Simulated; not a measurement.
# BaTiO3 (R3m): how G0W0 depends on its starting point, part 2 of 2

How much of the starting functional survives in the G0W0 gap of BaTiO3 (R3m)?

G0W0 on several functionals, plane waves, PAW. Known limits of the many-body steps: not at the basis limit; no spin-orbit coupling; coarse k mesh.

So far. Step 2 (G0W0 on LDA): The gap on the mesh goes from 2.35 eV to 4.14 eV, a correction of +1.80 eV. Between the two edge states, bare exchange in place of the xc potential would open the gap by 12.50 eV, and correlation takes back 10.71 eV.

In doubt: masses and optical values from hybrid runs of this build are listed as unsure (step 4), which bears on the screening that GW takes from such a start.

**3. G0W0 on r2SCAN**

The same correction from a different start measures what one shot leaves open.

This step: G0W0 on r2SCAN, plane waves, PAW.

Contents of input.yaml:

```yaml
crystal:
  lattice:
    - [2.8273666084, 1.6323808724, 2.3183934932]
    - [-2.8273666084, 1.6323808724, 2.3183934932]
    - [0.0, -3.2647617449, 2.3183934932]
  atoms:
    - { symbol: Ba, position: [0.0, 0.0, 0.0] }
    - { symbol: Ti, position: [0.4845, 0.4845, 0.4845] }
    - { symbol: O, position: [0.5086, 0.5086, 0.0175] }
    - { symbol: O, position: [0.0175, 0.5086, 0.5086] }
    - { symbol: O, position: [0.5086, 0.0175, 0.5086] }
kpoints:
  mp_grid: { grid: [4, 4, 4] }
hamiltonian:
  xc: r2scan
scf:
  occupations: { method: fixed }
gw:
  n_empty_bands: 508
  ecut_chi: 230.0
  qp_bands: [v2, c2]
  qp_kpoints: band_edges
  screening: { model: contour_deformation }
```

Launch:

```bash
> dft run input.yaml --threads 3 --pin off --max-ram 92160MiB --backend cuda --events-out ev --progress --plain --runs-dir out --devices 1 --max-vram 13GiB  # rebuilt from the run's record
```

Numbers of over 12 decimals in the logs are rounded to 6 here.

The log of the run:

```text
GPUs: using 1 of 1 available (devices: 1).
[...]
GPU FFT provider: cuFFT
GPU libraries: cuBLAS 13.8.2, cuFFT 12.4.0, cuSOLVER 12.3.4
Crystal: 5 atoms, lattice volume = 64.201 Å³
Basis set: ecut = 500 eV, 1647 PW (Γ), exchange–correlation on 120×120×120 points (64 copies of the dense FFT grid, shifted against one another)
Bands: 25, of which v1, the nominal top of the filled ones, is band 20 counted from 1 (19 counted from 0)
Symmetry: 6 space group operations
[...]
k-points: 13 of 64 (time reversal used)
[...]
GPU buffer pool allocated for 27000 grid points (all kernels)
[...]
SCF iter   1: F=—  HF=-10183.725294 eV  |F-HF|=—  |Δ(HF+E_count)|=         —  Δρ=2.09e-2  dr2=3.52e-1  dr2_τ=2.49e-1  ethr=1.77e-3  ⟨swp⟩=4.8  Hψ=1398  notcnv=0  defer=24
[...]
SCF iter   7: F=-10183.827721 eV  HF=-10183.827721 eV  |F-HF|=8.44e-9  |Δ(HF+E_count)|=   4.10e-7  Δρ=8.04e-6  dr2=2.62e-8  dr2_τ=3.81e-9  ethr=2.50e-10  ⟨swp⟩=7.2  Hψ=1617  notcnv=0
SCF 1 converged in 7 iterations: F = -10183.827721 eV  dr2 = 2.62e-8
[...]
NSCF: frozen V_eff on 13 k-points, pencils in batches of 32, up to order 100
[...]
NSCF: frozen V_eff on 13 k-points
G₀W₀ screening: q 1/13
[... further progress lines ...]
[...]
SCF converged after 7 iterations
Free energy (F): -10183.827721 eV
[...]
Internal energy: -10183.827721 eV  (E = F + TS)
E sigma→0 (E₀):  -10183.827721 eV
Fermi energy:    9.917450 eV
[...]
--- Band table (eV; the first three rows and the last of 13) ---
  k-point 0: bands = [... 16 lower, 8.8042, 9.4350, 9.5490, 9.5490, 12.7147, 12.7147, 12.8515, 14.7904, ... 1 higher]
  k-point 1: bands = [... 16 lower, 8.5019, 8.7202, 9.2895, 9.3088, 12.7962, 13.3851, 13.4741, 14.7829, ... 1 higher]
  k-point 2: bands = [... 16 lower, 8.2694, 8.3293, 8.9788, 9.0922, 12.8595, 14.0931, 14.1933, 14.7548, ... 1 higher]
  k-point 12: bands = [... 16 lower, 7.6166, 9.9033, 9.9033, 9.9174, 14.6501, 14.8061, 14.8061, 17.2667, ... 1 higher]
[...]
0    19      9.5490   -25.9150     3.8620   -21.6810  0.7397     9.1748     9.1770  root
     0    20      9.5490   -25.9150     3.8620   -21.6810  0.7397     9.1748     9.1770  root
     0    21     12.7147   -12.9312    -6.2984   -20.1616  0.7472    13.6604    13.6467  root
     0    22     12.7147   -12.9312    -6.2984   -20.1616  0.7472    13.6604    13.6467  root
     1    19      9.2895   -25.4164     3.8048   -21.2214  0.7378     8.8967     8.8993  root
     1    20      9.3088   -25.8606     3.9677   -21.5090  0.7379     8.9223     8.9248  root
     1    21     12.7962   -13.1226    -6.3516   -20.4154  0.7446    13.7517    13.7373  root
     1    22     13.3851   -13.8425    -6.5886   -21.4142  0.7310    14.3861    14.3682  root
[...]
12    19      9.9033   -25.8945     4.3126   -21.2240  0.7325     9.5432     9.5454  root
    12    20      9.9174   -25.9199     4.3227   -21.2390  0.7326     9.5570     9.5592  root
    12    21     14.6501   -14.5100    -7.6004   -23.1315  0.6951    15.7005    15.6712  root
    12    22     14.8061   -14.5936    -7.6762   -23.2968  0.6924    15.8636    15.8331  root
```

It took 45 s on 1 × NVIDIA H100 80GB HBM3 (shared by 6 runs) with 3 threads of AMD EPYC 7R13 (Zen 3), shared host; peak memory 1.9 GiB.

Numbers from this step:

```yaml
bands_summed: 528
rpa_eps_infinity_on_this_mesh_eigenvalues: 4.731, 5.123, 5.123
plane_waves_in_the_screening_matrix: 485
q_points_in_the_mesh: 64
g0w0_gap_on_the_mesh: 4.087 eV
k_of_the_valence_top: -0.5, -0.5, -0.5
k_of_the_conduction_bottom: 0, 0, 0
starting_gap_on_the_mesh: 2.797 eV
z_at_the_valence_top: 0.7326
z_at_the_conduction_bottom: 0.7472
least_direct_g0w0_gap_on_the_computed_points: 4.470 eV
```

Against the run with 4×4×4 mesh, 508 empty bands, screening to 230 eV on LDA, the gap moves by −0.06 eV, while the start moved by +0.45 eV.

**4. G0W0 on HSE06**

This step: G0W0 on HSE06, plane waves, PAW.

input.yaml, as its differences from that of step 3:

```diff
@@ -14,3 +14,3 @@
 hamiltonian:
-  xc: r2scan
+  xc: hse06
 scf:
```

The log of the run:

```text
GPUs: using 1 of 1 available (devices: 1).
[...]
davidson cushion auto → on  (no smearing: the cushion is to keep the highest requested band from converging to the state above it; pin scf.eigensolver.cushion to override)
[...]
GPU FFT provider: cuFFT
GPU libraries: cuBLAS 13.8.2, cuFFT 12.4.0, cuSOLVER 12.3.4
Crystal: 5 atoms, lattice volume = 64.201 Å³
Basis set: ecut = 420 eV, 1237 PW (Γ)
[...]
1    21     13.1847   -12.4942    -6.0065   -19.0123  0.7770    13.6992    13.6963  root
     1    22     13.8429   -13.2757    -6.2058   -20.0033  0.7650    14.3681    14.3647  root
[...]
12    19      9.1921   -25.8974     4.0104   -21.8757  0.7628     9.1809     9.1809  root
    12    20      9.2057   -25.9219     4.0198   -21.8912  0.7628     9.1948     9.1948  root
    12    21     15.3050   -14.0906    -7.0837   -21.6501  0.7327    15.7848    15.7809  root
    12    22     15.4744   -14.2070    -7.1608   -21.8458  0.7299    15.9564    15.9523  root
[key lines of the parts left out:]
Free energy (F): -10163.503441 eV
Fermi energy:    9.205702 eV
```

Elapsed: 54 s, on 1 × NVIDIA H100 80GB HBM3 (shared by 6 runs) with 3 threads; peak memory 2 GiB; 65 s of CPU time.

Numbers from this step:

* bands summed: 528
* RPA ε∞ on this mesh (eigenvalues): 4.085, 4.373, 4.373
* plane waves in the screening matrix: 485
* G0W0 gap on the mesh: 4.406 eV
* k of the valence top: -0.5, -0.5, -0.5
* k of the conduction bottom: 0, 0, 0
* starting gap on the mesh: 3.885 eV
* least direct G0W0 gap on the computed points: 4.809 eV

Against the run with 4×4×4 mesh, 508 empty bands, screening to 230 eV on r2SCAN, the gap moves by +0.32 eV, while the start moved by +1.09 eV.

**5. The starts together**

All on the 4×4×4 mesh with 508 empty bands and screening to 230 eV. Times are wall times on 1 × NVIDIA H100 80GB HBM3 (shared by 6 runs) with 3 threads of AMD EPYC 7R13 (Zen 3), shared host, good to a factor of about two.

```
 start  starting gap (eV)  shift (eV)  G0W0 gap (eV)  RPA ε∞ (harmonic mean)  Z (valence, conduction)  time
   LDA               2.35       +1.80           4.14                    5.68               0.72, 0.74  36 s
r2SCAN               2.80       +1.29           4.09                    4.99               0.73, 0.75  45 s
 HSE06               3.89       +0.52           4.41                    4.27               0.76, 0.78  54 s
```

The parts of the quasiparticle energy at the two band edges (eV; QP = start + Σx + Σc − Vxc):

```
   run               edge  start      Σx     Σc     Vxc     Z     QP
   LDA        valence top   9.85  -25.76   4.37  -20.90  0.72   9.35
   LDA  conduction bottom  12.20  -13.03  -6.34  -20.66  0.74  13.50
r2SCAN        valence top   9.92  -25.92   4.32  -21.24  0.73   9.56
r2SCAN  conduction bottom  12.71  -12.93  -6.30  -20.16  0.75  13.65
 HSE06        valence top   9.21  -25.92   4.02  -21.89  0.76   9.19
 HSE06  conduction bottom  13.09  -12.31  -5.94  -18.76  0.78  13.60
```

For a hybrid start, Vxc holds its share of exact exchange.

**6. Outcome**

| Quantity | Value |
| --- | --- |
| G0W0@LDA | 4.14 eV (start 2.35 eV) |
| G0W0@r2SCAN | 4.09 eV (start 2.80 eV) |
| G0W0@HSE06 | 4.41 eV (start 3.89 eV) |
| known limits | not at the basis limit; no spin-orbit coupling; coarse k mesh |

The starting gaps span 1.54 eV and the G0W0 gaps 0.32 eV. Between LDA and HSE06, 0.26 eV of the 1.54 eV survives, 17 %. The order is not kept throughout: r2SCAN starts 0.45 eV above LDA and ends 0.06 eV below it, so orbitals matter beside the gap. HSE06 screens less than LDA (ε∞ 4.27 against 5.68). Of the 0.26 eV by which its G0W0 gap is higher, the correlation part gives +0.75 eV, and exchange with the one-particle terms, which follow the orbitals, −0.49 eV. The smallest correction, +0.52 eV, is on HSE06, the start nearest to reproducing itself. Bands and cutoff are finite, so the gap is not at the basis limit. The miss can reach some tenths of an eV and take either sign; the mesh is an error of its own. The 4×4×4 mesh is coarse for this cell (its supercell is 16 Å along the shortest edge). The RPA ε∞ on it, from the LDA start, is 5.38 and 5.85; such meshes misread the long-range screening, most where the gap is narrow. The many-body steps are scalar-relativistic: spin-orbit coupling is not in them.

[Paths, hosts, dates, memory and timing lines, banners, echoed tables and standing remarks are left out of the program output.]

[Logs are printed without paths, hosts, clocks, repeated set-up lines and the standing remarks that a program may print on its own settings, such as how far it seeks lower states.]

[Runs of the session that timed out or met a known fault of the program may be left out.]

[Cells called generated may have been cut or substituted from an entry of the Crystallography Open Database or the Materials Project.]

[Hosts, paths, dates, database ids (printed as entryN), source tags and the programs' standing remarks are cut or masked in the printed files.]
